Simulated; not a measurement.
## GaN (F-43m): energy less the reference against strain, fitted and tested on a withheld row

System: GaN (F-43m), 1 N and 1 Ga in the cell. From the study “GaN (F-43m) under biaxial strain in the (001) plane”.

Method: DFT PBE, scalar-relativistic, plane waves, PAW; PAW set soft_1. Settings shared by all rows: cutoff 420 eV. Only the zone centre was solved, so an instability at another wavevector cannot show here.

Stress is positive in compression; energies are extrapolated to zero smearing, and E0 is that at rest; the axis is the normal of the plane; the edges not held and the atoms are relaxed in each cell.

The table, with one value held back:

```tsv
strain (%)	energy less the reference (meV/atom)
-4	32.13
-3	17.65
-2	7.66
-1	1.87
0	0.00
1	1.77
2	6.95
3	?
4	26.60
```

What energy less the reference should the row at strain = 3 % hold? Fit a suitable law to the other rows.

**Law.** Counted from rest, the energy starts with the square of the strain, and a cubic term holds the first anharmonic part. In symbols, E = c2 x² + c3 x³, x in %, with energy less the reference in meV/atom.

**Fit.** Least squares on 7 rows gives c2 = 1.8343 and c3 = -0.043145.

```tsv
strain (%)	computed	fit	computed − fit
-4	32.13	32.110	0.020
-3	17.65	17.674	-0.024
-2	7.66	7.682	-0.022
-1	1.87	1.877	-0.007
1	1.77	1.791	-0.021
2	6.95	6.992	-0.042
4	26.60	26.588	0.012
```

The cubic term is negative, so stretching costs less than compression of the same size.

**Prediction.** At strain = 3 % the law predicts 15.344 meV/atom. The computed value is 15.30 meV/atom, 0.044 below the prediction. The row lies between fitted rows, so this is an interpolation. The miss is 1.9 times the rms residual of the fit, 0.024.

Measured cost of this study's runs, whether or not they are used above (PBE, GaN, 2 atoms, cutoff 420 eV), all on 4 threads of Arm Neoverse V2, shared host:

| run | k-mesh | runs | wall time |
| --- | --- | --- | --- |
| cell relaxation | 10×10×10 | 1 | 3.2 s |
| cell relaxation | 16×16×16 | 9 | 2.5 to 14 s each |
| DFPT phonons | 16×16×16 | 9 | 37 s to 2.3 min each |

[Logs are printed without paths, hosts, clocks, repeated set-up lines and the standing remarks that a program may print on its own settings, such as how far it seeks lower states.]

[Hosts, paths, dates, database ids (printed as entryN), source tags and the programs' standing remarks are cut or masked in the printed files.]
